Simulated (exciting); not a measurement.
# Al K-edge absorption of AlBiO3, all-electron BSE

Wanted: the near-edge spectrum and the bound core excitons at the Al K edge of AlBiO3.

Calculated with exciting sodium; X-ray absorption, core-level Bethe-Salpeter equation, exchange and statically screened direct term, Tamm-Dancoff, all-electron LAPW+lo LDA.

This is a report of a sequence of runs, with most program output left out.

## Step 1: The structure

It takes space group Pm-3m (No. 221, cubic). The conventional cell has a = 3.787 Å, b = 3.787 Å, c = 3.787 Å, α = 90.00°, β = 90.00°, γ = 90.00°. Nearest to Bi lie 12 O at 2.68 Å. Nearest to Al lie 6 O at 1.89 Å. Nearest to O lie 2 Al at 1.89 Å and 4 Bi at 2.68 Å. Farther neighbours and most contacts between anions are not listed.

Coordinates:

```
Bi Al O
1.0
     3.78719    0.00000    0.00000
     0.00000    3.78719    0.00000
     0.00000    0.00000    3.78719
Bi Al O
1 1 3
Cartesian
  0.0000 0.0000 0.0000
  1.8936 1.8936 1.8936
  0.0000 1.8936 1.8936
  1.8936 1.8936 0.0000
  1.8936 0.0000 1.8936
```

Differences between curves are given as r.m.s. difference over r.m.s. height.

## Step 2: Ground state

The species files are the program's own, with muffin-tin radii set in the input.

Input file input.xml:

```
<input>
  <title>AlBiO3</title>
  <structure speciespath="." autormt="false" epslat="1.0e-5">
    <crystal>
      <basevect>7.1567594395 0.0000000000 0.0000000000</basevect>
      <basevect>0.0000000000 7.1567594395 0.0000000000</basevect>
      <basevect>0.0000000000 0.0000000000 7.1567594395</basevect>
    </crystal>
    <species speciesfile="Bi.xml" rmt="2.115">
      <atom coord="0.0000000000 0.0000000000 0.0000000000"/>
    </species>
    <species speciesfile="Al.xml" rmt="2.012">
      <atom coord="0.5000000000 0.5000000000 0.5000000000"/>
    </species>
    <species speciesfile="O.xml" rmt="1.459">
      <atom coord="0.0000000000 0.5000000000 0.5000000000"/>
      <atom coord="0.5000000000 0.5000000000 0.0000000000"/>
      <atom coord="0.5000000000 0.0000000000 0.5000000000"/>
    </species>
  </structure>
  <groundstate do="fromscratch" xctype="LDA_PW" ngridk="4 4 4" rgkmax="7" gmaxvr="14" nempty="8" swidth="0.001" maxscl="100" epsengy="1e-5"/>
</input>
```

Started as:

```console
OMP_NUM_THREADS=1 mpirun -n 4 exciting
```

Elapsed: 52 s, on 4 MPI ranks of Arm Neoverse V2, shared host.

The warnings file holds hints only, no warning.

The mesh shows a gap of 1.40 eV. Core levels (Dirac, from the valence top):

| atom | level | energy (eV) |
| --- | --- | --- |
| Al | 1s1/2 | -1496.6 |
| Al | 2s1/2 | -99.8 |

## Step 3: A richer basis for the empty states

Each species file gets more local orbitals, built from u and its energy derivative at 0.15 Ha and u at 0.9 Ha.

input.xml is that of step 2.

Input file SPECIES.xml, added lines:

```
<lo l="L">  <!-- L = 0, 1, 2, and 3 from Cs on -->
  <wf matchingOrder="0" trialEnergy="0.1500" searchE="false"/>
  <wf matchingOrder="1" trialEnergy="0.1500" searchE="false"/>
  <wf matchingOrder="0" trialEnergy="0.9000" searchE="false"/>
</lo>
```

Started as:

```console
OMP_NUM_THREADS=1 mpirun -n 4 exciting
```

Run time: 80 s. Hardware: 4 MPI ranks.

Against the first ground state the total energy moves by -77768 meV an atom and the gap by -1.40 eV. That is too much for a mere gain of freedom: a spurious state has entered, so the shipped basis is kept.

## Step 4: Screening, kernels and BSE for Al atom 2

The absorber has 6 O at 1.89 Å (octahedral, site symmetry m-3m).

input.xml: that of step 3 with these lines changed.

```diff
@@ -20,3 +20,20 @@
   </structure>
-  <groundstate do="fromscratch" xctype="LDA_PW" ngridk="4 4 4" rgkmax="7" gmaxvr="14" nempty="8" swidth="0.001" maxscl="100" epsengy="1e-5"/>
+  <groundstate do="skip" xctype="LDA_PW" ngridk="4 4 4" rgkmax="7" gmaxvr="14" nempty="8" swidth="0.001" maxscl="100" epsengy="1e-5"/>
+  <xs xstype="BSE" ngridk="4 4 4" ngridq="4 4 4" vkloff="0.097 0.273 0.493" rgkmax="7" nempty="25" gqmax="3" lmaxapwwf="5" lmaxemat="2" broad="0.01654" tevout="true">
+    <energywindow intv="54.609 56.226" points="440"/>
+    <screening screentype="full" nempty="44"/>
+    <BSE xas="true" xasspecies="2" xasatom="1" xasedge="K" bsetype="singlet" nstlxas="1 21"/>
+    <qpointset>
+      <qpoint>0 0 0</qpoint>
+    </qpointset>
+    <plan>
+      <doonly task="xsgeneigvec"/>
+      <doonly task="writepmatxs"/>
+      <doonly task="scrgeneigvec"/>
+      <doonly task="scrwritepmat"/>
+      <doonly task="screen"/>
+      <doonly task="scrcoulint"/>
+      <doonly task="exccoulint"/>
+    </plan>
+  </xs>
 </input>
```

Input file input.xml for the last start (plan only):

```
  <plan>
    <doonly task="bse"/>
  </plan>
```

Started as:

```console
OMP_NUM_THREADS=1 mpirun -n 4 exciting
OMP_NUM_THREADS=4 exciting
```

The job ended after 11 min (4 MPI ranks).

Wall time by task: xsgeneigvec 18 s, writepmatxs 6.4 s, scrgeneigvec 13 s, scrwritepmat 4.1 s, screen 2.3 min, scrcoulint 3.4 min, exccoulint 4 min, bse 8.8 s.

The Al K spectrum of Al atom 2 (energy from the Kohn–Sham onset, core level to the lowest empty state found on the meshes used, 1497.98 eV; the ground-state mesh sets it, and the shifted mesh has its lowest transition 0.72 eV above it; Im ε scaled to the maximum of the singlet run; cut below the end of the band set):

| E (eV) | Im ε |
| --- | --- |
| 3.0 | 0.02 |
| 3.5 | 0.03 |
| 4.0 | 0.04 |
| 4.5 | 0.05 |
| 5.0 | 0.07 |
| 5.5 | 0.12 |
| 6.0 | 0.25 |
| 6.5 | 0.57 |
| 7.0 | 0.98 |
| 7.5 | 0.83 |
| 8.0 | 0.43 |
| 8.5 | 0.28 |
| 9.0 | 0.30 |
| 9.5 | 0.29 |
| 10.0 | 0.24 |
| 10.5 | 0.22 |
| 11.0 | 0.21 |
| 11.5 | 0.18 |
| 12.0 | 0.17 |
| 12.5 | 0.17 |
| 13.0 | 0.20 |
| 13.5 | 0.25 |
| 14.0 | 0.23 |
| 14.5 | 0.19 |
| 15.0 | 0.18 |
| 15.5 | 0.16 |
| 16.0 | 0.14 |
| 16.5 | 0.11 |
| 17.0 | 0.09 |
| 17.5 | 0.08 |
| 18.0 | 0.09 |

Maxima (height): 7.1 eV (1.00), 9.2 eV (0.30) and 13.6 eV (0.25).

The Hamiltonian has 2688 rows. The lowest groups of eigenvalues and the brightest ones, on the scale above (the program counts from the shifted mesh's onset, 0.72 eV higher). Core spinors bring spin-forbidden partners, so dark means forbidden by spin or by symmetry, and the shifted mesh splits states that symmetry would keep together:

| energy (eV) | states within 10 meV | relative strength |
| --- | --- | --- |
| 0.400 | 2 | 1.2e-4 |
| 0.444 | 2 | 3.7e-4 |
| 0.476 | 2 | dark |
| 0.507 | 2 | dark |
| 0.615 | 2 | 1.7e-4 |
| 0.683 | 2 | 0.0023 |
| 5.946 | 2 | 0.052 |
| 6.733 | 2 | 0.75 |
| 6.924 | 2 | 0.72 |
| 7.034 | 2 | 0.82 |
| 7.101 | 2 | 1.00 |
| 7.295 | 2 | 0.56 |
| 7.443 | 2 | 0.76 |
| 7.537 | 4 | 0.64 |

## Step 5: Independent particles

input.xml: that of step 4 with these lines changed.

```diff
@@ -24,3 +24,3 @@
     <screening screentype="full" nempty="44"/>
-    <BSE xas="true" xasspecies="2" xasatom="1" xasedge="K" bsetype="singlet" nstlxas="1 21"/>
+    <BSE xas="true" xasspecies="2" xasatom="1" xasedge="K" bsetype="IP" nstlxas="1 21"/>
     <qpointset>
@@ -29,9 +29,3 @@
     <plan>
-      <doonly task="xsgeneigvec"/>
-      <doonly task="writepmatxs"/>
-      <doonly task="scrgeneigvec"/>
-      <doonly task="scrwritepmat"/>
-      <doonly task="screen"/>
-      <doonly task="scrcoulint"/>
-      <doonly task="exccoulint"/>
+      <doonly task="bse"/>
     </plan>
```

Started as:

```console
OMP_NUM_THREADS=4 exciting
```

Elapsed: 3 s, on 4 threads.

Maxima (height): 8.9 eV (0.24), 10.4 eV (0.28), 11.8 eV (0.32) and 16.4 eV (0.40). The spectrum differs from the singlet run by 88 % r.m.s. The highest maximum lies at 16.4 eV (0.40), against 7.1 eV (1.00).

## Step 6: Exchange alone

input.xml: that of step 5 with these lines changed.

```diff
@@ -24,3 +24,3 @@
     <screening screentype="full" nempty="44"/>
-    <BSE xas="true" xasspecies="2" xasatom="1" xasedge="K" bsetype="IP" nstlxas="1 21"/>
+    <BSE xas="true" xasspecies="2" xasatom="1" xasedge="K" bsetype="RPA" nstlxas="1 21"/>
     <qpointset>
```

Started as:

```console
OMP_NUM_THREADS=4 exciting
```

The job ended after 10 s (4 threads).

Maxima (height): 8.9 eV (0.23), 10.4 eV (0.27), 11.8 eV (0.32) and 16.4 eV (0.40). The spectrum is that of the independent-particle run within 1 %.

## Step 7: Direct term alone

input.xml: that of step 6 with these lines changed.

```diff
@@ -24,3 +24,3 @@
     <screening screentype="full" nempty="44"/>
-    <BSE xas="true" xasspecies="2" xasatom="1" xasedge="K" bsetype="RPA" nstlxas="1 21"/>
+    <BSE xas="true" xasspecies="2" xasatom="1" xasedge="K" bsetype="triplet" nstlxas="1 21"/>
     <qpointset>
```

Started as:

```console
OMP_NUM_THREADS=4 exciting
```

Elapsed: 10 s, on 4 threads.

Maxima (height): 7.1 eV (1.00), 9.2 eV (0.30) and 13.6 eV (0.25). The spectrum is that of the singlet run within 1 %.

## Step 8: A changed run

In this try the input is made faulty on purpose, to show what that does.

input.xml: that of step 7 with these lines changed.

```diff
@@ -23,4 +23,4 @@
     <energywindow intv="54.609 56.226" points="440"/>
-    <screening screentype="full" nempty="44"/>
-    <BSE xas="true" xasspecies="2" xasatom="1" xasedge="K" bsetype="triplet" nstlxas="1 21"/>
+    <screening screentype="full" nempty="8"/>
+    <BSE xas="true" xasspecies="2" xasatom="1" xasedge="K" bsetype="singlet" nstlxas="1 21"/>
     <qpointset>
@@ -29,3 +29,6 @@
     <plan>
-      <doonly task="bse"/>
+      <doonly task="scrgeneigvec"/>
+      <doonly task="scrwritepmat"/>
+      <doonly task="screen"/>
+      <doonly task="scrcoulint"/>
     </plan>
```

Input file input.xml for the last start (plan only):

```
  <plan>
    <doonly task="bse"/>
  </plan>
```

Started as:

```console
OMP_NUM_THREADS=1 mpirun -n 4 exciting
OMP_NUM_THREADS=4 exciting
```

Wall time 4.5 min (4 MPI ranks).

The input has a fault: far too few empty states in the screening. Against the singlet run the r.m.s. difference is 64 %. Moving the earlier curve by -0.7 eV leaves 22 %. The highest maximum lies at 6.4 eV (1.33), against 7.1 eV (1.00). Too few states underscreen, so the attraction is too strong.

| E (eV) | first run | this run |
| --- | --- | --- |
| 3.0 | 0.02 | 0.04 |
| 4.0 | 0.04 | 0.06 |
| 5.0 | 0.07 | 0.15 |
| 6.0 | 0.25 | 0.84 |
| 7.0 | 0.98 | 0.76 |
| 8.0 | 0.43 | 0.23 |
| 9.0 | 0.30 | 0.22 |
| 10.0 | 0.24 | 0.17 |
| 11.0 | 0.21 | 0.16 |
| 12.0 | 0.17 | 0.14 |
| 13.0 | 0.20 | 0.18 |
| 14.0 | 0.23 | 0.18 |
| 15.0 | 0.18 | 0.14 |
| 16.0 | 0.14 | 0.11 |
| 17.0 | 0.09 | 0.07 |
| 18.0 | 0.09 | 0.07 |

## Step 9: The levels of theory side by side

| level | curve passes 0.15 (eV) | highest maximum (eV) | its height |
| --- | --- | --- | --- |
| IP | 8.4 | 16.4 | 0.40 |
| RPA | 8.4 | 16.4 | 0.40 |
| direct only | 5.7 | 7.1 | 1.00 |
| singlet | 5.7 | 7.1 | 1.00 |

| E (eV) | IP | RPA | direct only | singlet |
| --- | --- | --- | --- | --- |
| 3.0 | 0.01 | 0.01 | 0.02 | 0.02 |
| 4.0 | 0.01 | 0.01 | 0.04 | 0.04 |
| 5.0 | 0.01 | 0.01 | 0.07 | 0.07 |
| 6.0 | 0.02 | 0.02 | 0.25 | 0.25 |
| 7.0 | 0.04 | 0.04 | 0.99 | 0.98 |
| 8.0 | 0.10 | 0.10 | 0.43 | 0.43 |
| 9.0 | 0.23 | 0.23 | 0.30 | 0.30 |
| 10.0 | 0.24 | 0.24 | 0.24 | 0.24 |
| 11.0 | 0.26 | 0.26 | 0.21 | 0.21 |
| 12.0 | 0.31 | 0.31 | 0.17 | 0.17 |
| 13.0 | 0.22 | 0.22 | 0.20 | 0.20 |
| 14.0 | 0.25 | 0.25 | 0.23 | 0.23 |
| 15.0 | 0.35 | 0.35 | 0.17 | 0.18 |
| 16.0 | 0.39 | 0.39 | 0.14 | 0.14 |
| 17.0 | 0.34 | 0.35 | 0.09 | 0.09 |
| 18.0 | 0.20 | 0.20 | 0.09 | 0.09 |

## Step 10: Results

```
absorber and edge   : Al K, atom 2
surroundings        : 6 O at 1.89 Å (octahedral, site symmetry m-3m)
first bright state  : 5.95 eV from the Kohn–Sham onset, on this mesh
highest maximum     : 7.1 eV
cost of the BSE run : 11 min on 4 MPI ranks of Arm Neoverse V2, shared host; the last task ran on as many threads
```

What this shows: Is a core exciton bound? No bright one: the first bright state (over 5 % of the brightest) lies at 5.95 eV from the Kohn–Sham onset and at 5.23 eV from the lowest bare transition of its own mesh; weaker or dark states reach down to 0.40 eV. Exchange alone changes the independent-particle spectrum by 0.4 % r.m.s. Leaving exchange out of the full kernel changes the spectrum by 0.9 % r.m.s. Binding energies aren't converged on 64 k points, and fine structure above the first lines is partly noise of the mesh. Exchange and the short-range direct term aren't converged in the kernel cutoff. The zero comes from the unshifted 4×4×4 ground-state mesh; it is exact only where the band minimum lies on that mesh. The Kohn–Sham onset, 1498 eV, is no photon energy (tabulated edge of the element: 1559 eV): the scale needs a rigid shift. No quasiparticle correction widens the gap or stretches the bands. Vibrations and energy-dependent lifetimes are left out. The structure is a Materials Project entry, computed there, and may be a hypothetical form.

[Logs are printed without paths, hosts, clocks, repeated set-up lines and the standing remarks that a program may print on its own settings, such as how far it seeks lower states.]

[Hosts, paths, dates, database ids (printed as entryN), source tags and the programs' standing remarks are cut or masked in the printed files.]
